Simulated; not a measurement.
## Pd3PbC, mode at Γ of 31.4i cm⁻¹, pattern of space group no. 160: energy from the parent against largest atomic shift, fitted and tested on a withheld row

System: Pd3PbC, mode at Γ of 31.4i cm⁻¹, pattern of space group no. 160, 3 Pd, 1 Pb and 1 C in the cell. Cell as run: a = 4.221, b = 4.221, c = 4.221 Å, angles 90.0, 90.0, 90.0°, 5 atoms. From the study “Pd3PbC (Pm-3m): following an unstable mode”.

Method: DFT PBEsol, scalar-relativistic, plane waves, PAW; PAW set soft_1. Settings shared by all rows: cutoff 420 eV, Methfessel-Paxton occupations, smearing width 0.2 eV. How so shallow a well moves with the k mesh was not tested. Each path keeps the symmetry of its pattern, so a lower phase may lie along a pattern not tried. Spin-orbit coupling is left out, which can matter for the heavy elements here.

Results; the value marked ? is withheld:

```
largest atomic shift (Å)  energy from the parent (meV/atom)
                       0                               0.00
                    0.04                              -0.02
                    0.08                              -0.02
                    0.14                               0.50
                    0.22                                  ?
                    0.32                              15.38
```

**Question.** Choose a law, fit it, and give the withheld energy from the parent (largest atomic shift = 0.22 Å).

**Law.** Measured from the parent, where it is zero, the energy is expanded in even powers of the amplitude, as for a mode whose two signs are alike. In symbols, E = c2 u² + c4 u⁴ + c6 u⁶, with energy from the parent in meV/atom.

**Fit.** Least squares on 4 rows gives c2 = -17.6679, c4 = 2336.13 and c6 = -6805.06.

```
largest atomic shift (Å)  computed     fit  computed − fit
                    0.04     -0.02  -0.022           0.002
                    0.08     -0.02  -0.019          -0.001
                    0.14      0.50   0.500           0.000
                    0.32     15.38  15.380           0.000
```

The quadratic term is negative, so the parent is unstable along this mode; the fit's minimum lies at u = 0.062 Å, 0.0338 meV/atom down.

**Prediction.** At largest atomic shift = 0.22 Å the law predicts 3.846 meV/atom. The computed value is 3.58 meV/atom, 0.266 below the prediction (6.9 % of it). The row lies between fitted rows, so this is an interpolation.

So the prediction fails: the law follows the fitted rows but not this one.

Wall times in the study that this comes from, which may hold more runs than are used here (PBEsol, Pd3PbC, 5 atoms, cutoff 420 eV), all on 4 threads of Arm Neoverse V2, shared host:

| run | k-mesh | q-mesh | runs | wall time |
| --- | --- | --- | --- | --- |
| SCF | 4×4×4 | – | 1 | 0.69 s |
| cell relaxation | 8×8×8 | – | 4 | 5.3 to 45 s each |
| DFPT phonons | 8×8×8 | – | 2 | 50 s to 1.7 min each |
| DFPT phonons | 8×8×8 | 4×4×4 | 3 | 21 to 22 min each |
| SCF | 8×8×8 | – | 13 | 1.6 to 6.2 s each |

[Logs are printed without paths, hosts, clocks, repeated set-up lines and the standing remarks that a program may print on its own settings, such as how far it seeks lower states.]

[Hosts, paths, dates, database ids (printed as entryN), source tags and the programs' standing remarks are cut or masked in the printed files.]
